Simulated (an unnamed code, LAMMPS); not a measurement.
## Neighbourhoods of single atoms in glassy 67SiO2-33BaO (mol %) (131 atoms)

Density of this cell: 3.58 g/cm³. The cell holds 131 atoms: 33 Si, 16 Ba and 82 O. Its edges and angles: a = 12.713 Å, b = 12.713 Å, c = 12.713 Å, α = 90.0°, β = 90.0°, γ = 90.0°. 131 atoms (33 Si, 16 Ba, 82 O) placed at random at 3.48 g/cm³, melted at 4000 K for 10 ps at fixed volume with the Morse and Coulomb pair potential with partial charges (Pedone, Malavasi, Menziani, Cormack and Segre, J. Phys. Chem. B 110, 11780 (2006)). Quenched from 4000 K to 300 K at 50 K/ps and fixed volume, held 10 ps at zero pressure, then minimised at fixed cell.

Computed with the unnamed code: Kohn-Sham DFT, PBE, PAW (set soft_2), plane waves; cutoff 420 eV, Γ point, fixed occupations. Geometry: the geometry as built.

The whole cell was solved; only parts of it are printed.

A closer look about O117, which has 4 bonded neighbours where the commonest count for O is 3: 46 atoms, nearest first, numbered in the order of the input, with positions taken from that point.

| atom | x | y | z | distance (Å) | bonds | Fx | Fy | Fz (eV/Å) |
| --- | --- | --- | --- | --- | --- | --- | --- | --- |
| O117 | 0.00 | 0.00 | 0.00 | 0.00 | 4 | 0.88 | 0.07 | -1.06 |
| Si18 | -0.81 | 0.17 | 1.37 | 1.60 | 4 | -0.59 | -0.56 | -0.57 |
| O113 | -0.62 | 1.72 | 1.71 | 2.51 | 2 | 0.77 | 0.02 | 0.70 |
| O100 | -0.28 | -0.95 | 2.39 | 2.58 | 2 | -1.06 | 0.12 | 0.49 |
| O63 | -2.41 | -0.11 | 1.07 | 2.64 | 2 | 0.35 | 0.73 | -0.39 |
| Ba38 | -0.53 | -2.26 | -1.31 | 2.67 | 6 | -0.76 | -1.01 | -0.08 |
| Ba46 | 2.74 | 0.32 | 0.66 | 2.84 | 6 | -0.07 | -0.56 | 1.20 |
| Ba42 | 0.32 | 2.19 | -1.86 | 2.89 | 5 | -0.31 | 0.28 | -1.42 |
| O125 | 1.70 | -0.04 | -2.92 | 3.38 | 3 | 1.36 | -0.19 | 2.51 |
| Si27 | 0.70 | -1.85 | 3.27 | 3.82 | 4 | 1.55 | -0.38 | 0.73 |
| Si28 | -0.80 | 3.30 | 1.80 | 3.84 | 4 | -1.52 | 1.56 | -1.22 |
| O112 | 2.17 | -1.72 | 2.68 | 3.85 | 4 | 1.43 | -0.22 | -1.59 |
| O72 | -1.09 | 3.81 | 0.22 | 3.97 | 4 | 0.56 | -1.24 | -0.36 |
| O90 | 2.02 | 1.46 | 3.17 | 4.04 | 3 | -2.25 | 0.33 | -1.48 |
| Si21 | -3.90 | -0.73 | 1.21 | 4.15 | 4 | 0.02 | -1.53 | 0.24 |
| O77 | -0.27 | -1.26 | -4.08 | 4.28 | 3 | 0.43 | -1.09 | 0.96 |
| O83 | -2.00 | 2.18 | -3.22 | 4.37 | 3 | 0.86 | -0.57 | 2.80 |
| Ba45 | -3.58 | 2.34 | -1.05 | 4.40 | 6 | 0.25 | 0.26 | -0.67 |
| Si11 | 0.97 | -0.19 | -4.31 | 4.43 | 4 | -0.90 | -0.28 | -1.50 |
| O110 | 3.93 | -2.17 | 0.11 | 4.49 | 5 | -1.62 | 0.84 | 0.17 |
| O128 | -2.25 | -3.91 | -0.15 | 4.52 | 3 | 1.86 | 0.70 | -1.31 |
| O114 | -3.94 | -2.28 | 0.86 | 4.63 | 2 | -0.55 | 0.47 | 0.42 |
| O71 | 0.29 | -3.46 | 3.14 | 4.68 | 3 | -0.02 | -0.31 | -0.69 |
| O122 | 0.42 | 4.23 | 2.27 | 4.82 | 2 | 0.16 | -0.46 | 0.53 |
| O85 | 3.31 | 3.55 | -0.22 | 4.86 | 3 | -0.31 | -2.39 | -0.88 |
| O106 | -4.88 | 0.01 | 0.12 | 4.88 | 3 | 0.89 | 1.11 | 0.12 |
| O92 | -2.60 | -2.24 | -3.48 | 4.88 | 3 | -1.02 | -1.07 | 2.32 |
| O121 | -2.13 | 3.54 | 2.63 | 4.90 | 2 | 0.99 | -0.31 | 0.86 |
| O54 | 1.38 | -4.65 | -0.75 | 4.91 | 3 | 1.26 | 1.33 | 1.96 |
| Ba48 | 3.72 | -1.84 | -2.74 | 4.97 | 7 | 0.55 | 0.11 | 0.02 |
| O97 | -1.27 | 0.58 | 4.87 | 5.07 | 2 | 2.11 | 0.93 | -1.48 |
| O115 | 0.56 | 1.10 | -5.02 | 5.17 | 2 | -0.47 | 2.41 | -0.93 |
| O102 | 0.91 | -1.54 | 4.86 | 5.18 | 2 | -1.50 | 0.12 | 0.56 |
| O82 | -4.49 | -0.47 | 2.68 | 5.25 | 2 | -0.33 | 0.86 | -0.27 |
| Ba34 | 2.72 | -4.24 | 1.52 | 5.26 | 9 | -0.55 | 0.33 | -0.85 |
| Si10 | -1.68 | -1.90 | -4.66 | 5.30 | 4 | 0.54 | 1.11 | -1.25 |
| O130 | -0.23 | -4.57 | -2.72 | 5.32 | 4 | -1.00 | 1.21 | -1.17 |
| Si22 | 3.27 | 1.20 | 4.04 | 5.34 | 4 | -0.44 | 0.57 | -0.09 |
| O91 | 1.93 | 3.71 | -3.31 | 5.34 | 3 | 0.39 | -3.12 | 1.33 |
| Si14 | -3.71 | -3.84 | 0.46 | 5.36 | 4 | 1.46 | -0.27 | -0.55 |
| O108 | 5.40 | 0.62 | -0.56 | 5.47 | 4 | -1.69 | 1.59 | 0.76 |
| Ba35 | 4.19 | 2.49 | -2.65 | 5.55 | 5 | 0.52 | 0.08 | -0.53 |
| Si8 | -1.62 | 5.30 | -0.34 | 5.55 | 4 | 0.37 | 0.56 | 1.55 |
| O73 | 4.52 | 0.91 | 3.12 | 5.56 | 5 | 2.32 | -0.65 | -1.28 |
| O65 | 1.91 | -1.08 | -5.39 | 5.82 | 4 | 0.84 | -1.13 | 0.57 |
| Ba49 | 0.45 | 2.49 | 5.25 | 5.83 | 5 | -0.82 | -0.76 | 0.43 |

The column of bonds counts only the pairs O-Si within 2.08 Å, O-Ba within 3.33 Å; other neighbours, such as metal atoms beside each other in a compound, aren't counted, and periodic images can show an atom twice.

The surroundings of O91, which bears the longest force, nearest first, numbered as they follow in the input and with coordinates relative to it.

| atom | x | y | z | distance (Å) | bonds | Fx | Fy | Fz (eV/Å) |
| --- | --- | --- | --- | --- | --- | --- | --- | --- |
| O91 | 0.00 | 0.00 | 0.00 | 0.00 | 3 | 0.39 | -3.12 | 1.33 |
| Si29 | -0.06 | 1.42 | -0.56 | 1.53 | 4 | -1.34 | 1.31 | -0.60 |
| O111 | -0.58 | 2.48 | 0.53 | 2.60 | 3 | 0.62 | 0.22 | 0.01 |
| O129 | 1.36 | 1.90 | -1.19 | 2.62 | 2 | 0.49 | 0.06 | 0.39 |
| Ba35 | 2.25 | -1.22 | 0.66 | 2.64 | 5 | 0.52 | 0.08 | -0.53 |
| Ba42 | -1.61 | -1.52 | 1.45 | 2.65 | 5 | -0.31 | 0.28 | -1.42 |
| O50 | -1.11 | 1.61 | -1.82 | 2.67 | 3 | 0.73 | 0.40 | 0.08 |
| O85 | 1.38 | -0.16 | 3.09 | 3.39 | 3 | -0.31 | -2.39 | -0.88 |
| O115 | -1.37 | -2.61 | -1.71 | 3.41 | 2 | -0.47 | 2.41 | -0.93 |
| O118 | 1.68 | 2.38 | 2.15 | 3.62 | 2 | -0.61 | 0.08 | -0.49 |
| O125 | -0.24 | -3.75 | 0.39 | 3.78 | 3 | 1.36 | -0.19 | 2.51 |
| O69 | -3.39 | 0.35 | -1.72 | 3.82 | 2 | -0.56 | -0.14 | 0.88 |
| Si17 | -2.59 | 1.53 | -2.47 | 3.89 | 4 | 0.36 | -0.11 | -0.60 |
| Si24 | 1.67 | 1.35 | 3.42 | 4.04 | 4 | 0.37 | 0.21 | 0.08 |
| Si2 | -1.36 | 3.46 | 1.57 | 4.04 | 4 | -0.37 | -0.39 | -0.31 |
| Si13 | 2.23 | 2.42 | -2.42 | 4.09 | 4 | -0.48 | 1.33 | 0.18 |
| O52 | -2.35 | 2.42 | 2.37 | 4.12 | 2 | 0.52 | -0.27 | 0.00 |
| Si11 | -0.96 | -3.91 | -1.00 | 4.15 | 4 | -0.90 | -0.28 | -1.50 |
| O83 | -3.94 | -1.54 | 0.09 | 4.23 | 3 | 0.86 | -0.57 | 2.80 |
| O104 | 2.11 | 1.39 | -3.61 | 4.41 | 2 | 0.04 | -0.26 | 0.40 |
| Si5 | 2.29 | 3.62 | 1.29 | 4.48 | 4 | 0.08 | 0.72 | 0.02 |
| Ba49 | -1.49 | -1.23 | -4.15 | 4.58 | 5 | -0.82 | -0.76 | 0.43 |

The column of bonds counts only the pairs O-Si within 2.08 Å, O-Ba within 3.33 Å; other neighbours, such as metal atoms beside each other in a compound, aren't counted, and periodic images can show an atom twice.

Local excerpt of 46 atoms (numbers count through the whole input) about Ba47, one of the 16 Ba atoms; x, y, z are measured from there.

| atom | x | y | z | distance (Å) | bonds | Fx | Fy | Fz (eV/Å) |
| --- | --- | --- | --- | --- | --- | --- | --- | --- |
| Ba47 | 0.00 | 0.00 | 0.00 | 0.00 | 9 | -0.04 | -0.59 | 0.64 |
| O130 | -1.64 | -0.43 | 2.11 | 2.71 | 4 | -1.00 | 1.21 | -1.17 |
| O80 | 2.03 | -0.37 | 1.77 | 2.72 | 3 | -1.29 | 1.01 | -1.19 |
| O94 | 2.14 | -0.99 | -1.43 | 2.76 | 3 | -1.15 | -0.32 | 0.62 |
| O99 | -2.66 | 0.82 | -0.62 | 2.85 | 3 | 1.05 | -0.36 | 0.28 |
| O119 | -1.58 | -0.60 | -2.57 | 3.08 | 3 | 0.99 | 0.05 | 0.10 |
| O124 | 1.64 | 1.49 | -2.22 | 3.14 | 4 | -0.24 | -0.15 | 0.40 |
| O65 | 0.49 | 3.05 | -0.55 | 3.14 | 4 | 0.84 | -1.13 | 0.57 |
| O111 | -0.06 | -2.39 | 2.05 | 3.15 | 3 | 0.62 | 0.22 | 0.01 |
| Si32 | -2.83 | -0.48 | -1.54 | 3.26 | 4 | -0.13 | 0.13 | -0.64 |
| O50 | -0.59 | -3.25 | -0.29 | 3.32 | 3 | 0.73 | 0.40 | 0.08 |
| O77 | -1.68 | 2.87 | 0.76 | 3.41 | 3 | 0.43 | -1.09 | 0.96 |
| O67 | -2.79 | -1.86 | -0.71 | 3.43 | 2 | -0.73 | 0.35 | 1.56 |
| Si2 | -0.84 | -1.41 | 3.10 | 3.51 | 4 | -0.37 | -0.39 | -0.31 |
| O129 | 1.88 | -2.96 | 0.34 | 3.53 | 2 | 0.49 | 0.06 | 0.39 |
| Si3 | 2.72 | 0.27 | -2.29 | 3.57 | 4 | 0.78 | 0.23 | 1.06 |
| Si29 | 0.46 | -3.44 | 0.96 | 3.60 | 4 | -1.34 | 1.31 | -0.60 |
| Si31 | 0.80 | 2.87 | -2.12 | 3.66 | 4 | -0.26 | 0.19 | -0.71 |
| Si13 | 2.74 | -2.44 | -0.90 | 3.78 | 4 | -0.48 | 1.33 | 0.18 |
| Si10 | -3.09 | 2.23 | 0.18 | 3.82 | 4 | 0.54 | 1.11 | -1.25 |
| Ba48 | 2.30 | 2.30 | 2.09 | 3.87 | 7 | 0.55 | 0.11 | 0.02 |
| Si11 | -0.45 | 3.94 | 0.52 | 4.00 | 4 | -0.90 | -0.28 | -1.50 |
| O102 | -0.51 | 2.59 | -3.02 | 4.01 | 2 | -1.50 | 0.12 | 0.56 |
| Si17 | -2.07 | -3.33 | -0.94 | 4.03 | 4 | 0.36 | -0.11 | -0.60 |
| O54 | -0.03 | -0.51 | 4.09 | 4.12 | 3 | 1.26 | 1.33 | 1.96 |
| Si5 | 2.81 | -1.24 | 2.81 | 4.17 | 4 | 0.08 | 0.72 | 0.02 |
| O107 | 3.99 | 0.91 | -1.49 | 4.35 | 2 | -0.06 | 0.60 | 0.01 |
| Ba38 | -1.95 | 1.87 | 3.53 | 4.44 | 6 | -0.76 | -1.01 | -0.08 |
| Si23 | -1.49 | -0.81 | -4.19 | 4.52 | 4 | -0.98 | 0.36 | 0.41 |
| O125 | 0.28 | 4.10 | 1.92 | 4.53 | 3 | 1.36 | -0.19 | 2.51 |
| O92 | -4.01 | 1.89 | 1.36 | 4.64 | 3 | -1.02 | -1.07 | 2.32 |
| O105 | 4.23 | -2.01 | -0.50 | 4.71 | 3 | 0.52 | -0.88 | -1.06 |
| O57 | 2.88 | -0.16 | -3.78 | 4.75 | 4 | 0.66 | -0.35 | -2.38 |
| O56 | -4.17 | -0.33 | -2.35 | 4.80 | 2 | -0.20 | -0.62 | -0.63 |
| O74 | -2.02 | -3.60 | -2.47 | 4.81 | 2 | 0.24 | -0.80 | -1.72 |
| O104 | 2.62 | -3.47 | -2.09 | 4.82 | 2 | 0.04 | -0.26 | 0.40 |
| Ba39 | -4.33 | -0.75 | 2.08 | 4.86 | 6 | 0.23 | 0.64 | 0.40 |
| O71 | -1.12 | 0.68 | -4.74 | 4.91 | 3 | -0.02 | -0.31 | -0.69 |
| O88 | -3.58 | 3.26 | -0.93 | 4.93 | 2 | -0.56 | 0.02 | -0.35 |
| O118 | 2.20 | -2.48 | 3.67 | 4.95 | 2 | -0.61 | 0.08 | -0.49 |
| O52 | -1.83 | -2.45 | 3.89 | 4.95 | 2 | 0.52 | -0.27 | 0.00 |
| O68 | 4.15 | -1.86 | 2.06 | 4.99 | 3 | 0.32 | -1.07 | 1.20 |
| O116 | -0.39 | -1.87 | -4.75 | 5.12 | 3 | 0.68 | 0.30 | -0.13 |
| O91 | 0.52 | -4.86 | 1.53 | 5.12 | 3 | 0.39 | -3.12 | 1.33 |
| O131 | 5.08 | 0.15 | 0.68 | 5.13 | 2 | -0.10 | 0.92 | 0.90 |
| O51 | 3.42 | -0.16 | 3.88 | 5.17 | 4 | 0.38 | -0.55 | -0.04 |

The column of bonds counts only the pairs O-Si within 2.08 Å, O-Ba within 3.33 Å; other neighbours, such as metal atoms beside each other in a compound, aren't counted, and periodic images can show an atom twice.

A closer look about O115, picked at random: 36 atoms, nearest first, numbered in the order of the input, with positions taken from that point.

| atom | x | y | z | distance (Å) | bonds | Fx | Fy | Fz (eV/Å) |
| --- | --- | --- | --- | --- | --- | --- | --- | --- |
| O115 | 0.00 | 0.00 | 0.00 | 0.00 | 2 | -0.47 | 2.41 | -0.93 |
| Si11 | 0.41 | -1.30 | 0.71 | 1.53 | 4 | -0.90 | -0.28 | -1.50 |
| O65 | 1.35 | -2.18 | -0.36 | 2.59 | 4 | 0.84 | -1.13 | 0.57 |
| O125 | 1.14 | -1.14 | 2.11 | 2.65 | 3 | 1.36 | -0.19 | 2.51 |
| O77 | -0.83 | -2.36 | 0.95 | 2.68 | 3 | 0.43 | -1.09 | 0.96 |
| Ba49 | -0.11 | 1.39 | -2.44 | 2.81 | 5 | -0.82 | -0.76 | 0.43 |
| O81 | -2.99 | 0.64 | -0.80 | 3.16 | 2 | -0.44 | 0.55 | -0.06 |
| O83 | -2.56 | 1.08 | 1.81 | 3.32 | 3 | 0.86 | -0.57 | 2.80 |
| Ba42 | -0.24 | 1.09 | 3.16 | 3.36 | 5 | -0.31 | 0.28 | -1.42 |
| O97 | -1.83 | -0.52 | -2.82 | 3.40 | 2 | 2.11 | 0.93 | -1.48 |
| O91 | 1.37 | 2.61 | 1.71 | 3.41 | 3 | 0.39 | -3.12 | 1.33 |
| Si26 | -2.93 | 1.70 | 0.42 | 3.41 | 4 | -0.56 | -0.37 | -0.94 |
| O88 | -2.72 | -1.97 | -0.74 | 3.44 | 2 | -0.56 | 0.02 | -0.35 |
| Si15 | -2.92 | -0.69 | -1.75 | 3.47 | 4 | 0.46 | -0.79 | 0.82 |
| Si31 | 1.65 | -2.36 | -1.93 | 3.47 | 4 | -0.26 | 0.19 | -0.71 |
| O69 | -2.01 | 2.96 | -0.01 | 3.58 | 2 | -0.56 | -0.14 | 0.88 |
| O96 | 2.43 | -1.11 | -2.57 | 3.71 | 3 | 0.96 | 0.00 | 0.92 |
| Si10 | -2.24 | -3.01 | 0.37 | 3.77 | 4 | 0.54 | 1.11 | -1.25 |
| O102 | 0.35 | -2.64 | -2.83 | 3.89 | 2 | -1.50 | 0.12 | 0.56 |
| O50 | 0.26 | 4.22 | -0.10 | 4.23 | 3 | 0.73 | 0.40 | 0.08 |
| Si17 | -1.22 | 4.15 | -0.76 | 4.39 | 4 | 0.36 | -0.11 | -0.60 |
| Si29 | 1.31 | 4.04 | 1.15 | 4.40 | 4 | -1.34 | 1.31 | -0.60 |
| O93 | 3.06 | 1.49 | -2.82 | 4.42 | 4 | 0.07 | 0.13 | 1.76 |
| Si22 | 2.71 | 0.09 | -3.65 | 4.55 | 4 | -0.44 | 0.57 | -0.09 |
| Ba35 | 3.62 | 1.39 | 2.37 | 4.55 | 5 | 0.52 | 0.08 | -0.53 |
| O74 | -1.16 | 3.87 | -2.28 | 4.64 | 2 | 0.24 | -0.80 | -1.72 |
| O123 | 4.43 | -0.85 | 1.19 | 4.67 | 3 | -2.09 | 0.11 | 0.40 |
| O90 | 1.46 | 0.36 | -4.52 | 4.76 | 3 | -2.25 | 0.33 | -1.48 |
| O99 | -1.81 | -4.42 | -0.43 | 4.79 | 3 | 1.05 | -0.36 | 0.28 |
| O92 | -3.16 | -3.34 | 1.55 | 4.85 | 3 | -1.02 | -1.07 | 2.32 |
| Ba48 | 3.16 | -2.94 | 2.28 | 4.88 | 7 | 0.55 | 0.11 | 0.02 |
| O124 | 2.49 | -3.74 | -2.03 | 4.94 | 4 | -0.24 | -0.15 | 0.40 |
| O58 | -4.48 | 2.27 | 0.51 | 5.05 | 3 | 1.13 | 1.21 | -0.62 |
| O78 | -4.32 | -1.02 | -2.51 | 5.10 | 3 | -0.66 | 1.21 | 0.48 |
| Ba38 | -1.09 | -3.36 | 3.71 | 5.13 | 6 | -0.76 | -1.01 | -0.08 |
| O117 | -0.56 | -1.10 | 5.02 | 5.17 | 4 | 0.88 | 0.07 | -1.06 |

The column of bonds counts only the pairs O-Si within 2.08 Å, O-Ba within 3.33 Å; other neighbours, such as metal atoms beside each other in a compound, aren't counted, and periodic images can show an atom twice.

Neighbours are counted within 2.08 Å (O-Si), 3.33 Å (O-Ba).

Length of the force by element and coordination:

| element | coordination | atoms | mean length of the force (eV/Å) | spread | least | most |
| --- | --- | --- | --- | --- | --- | --- |
| Ba | all | 16 | 0.877 | 0.303 | 0.409 | 1.48 |
| Ba | 5 | 3 | 1.14 | 0.301 | 0.746 | 1.48 |
| Ba | 6 | 5 | 0.979 | 0.261 | 0.744 | 1.33 |
| Ba | 7 | 4 | 0.669 | 0.190 | 0.409 | 0.872 |
| Ba | 8 | 2 | 0.557 | 0.143 | 0.414 | 0.7 |
| Ba | 9 | 2 | 0.966 | 0.0949 | 0.871 | 1.06 |
| O | all | 82 | 1.68 | 0.800 | 0.481 | 3.41 |
| O | 2 | 29 | 1.13 | 0.580 | 0.481 | 2.74 |
| O | 3 | 33 | 1.93 | 0.767 | 0.655 | 3.41 |
| O | 4 | 18 | 2.02 | 0.716 | 0.492 | 3.11 |
| O | 5 | 2 | 2.28 | 0.445 | 1.84 | 2.73 |
| Si | all | 33 | 1.41 | 0.506 | 0.436 | 2.50 |

The quench rate of 50 K/ps is many orders above laboratory rates, so the cell is likely richer in defects and strain than a real sample. The network of bonds at the start is that of the classical potential that made the cell, and needn't be the one that DFT or experiment would give. Only the Γ point is sampled, in a cell whose shortest periodic width is 13 Å.

Cost of the run (unnamed code, SCF, PBE, Ba16Si33O82, 131 atoms, k-mesh 1×1×1, cutoff 420 eV): 18 s of wall time on 8 threads of Intel Xeon at 2.70GHz, shared host.

[Hosts, paths, dates, database ids (printed as entryN), source tags and the programs' standing remarks are cut or masked in the printed files.]
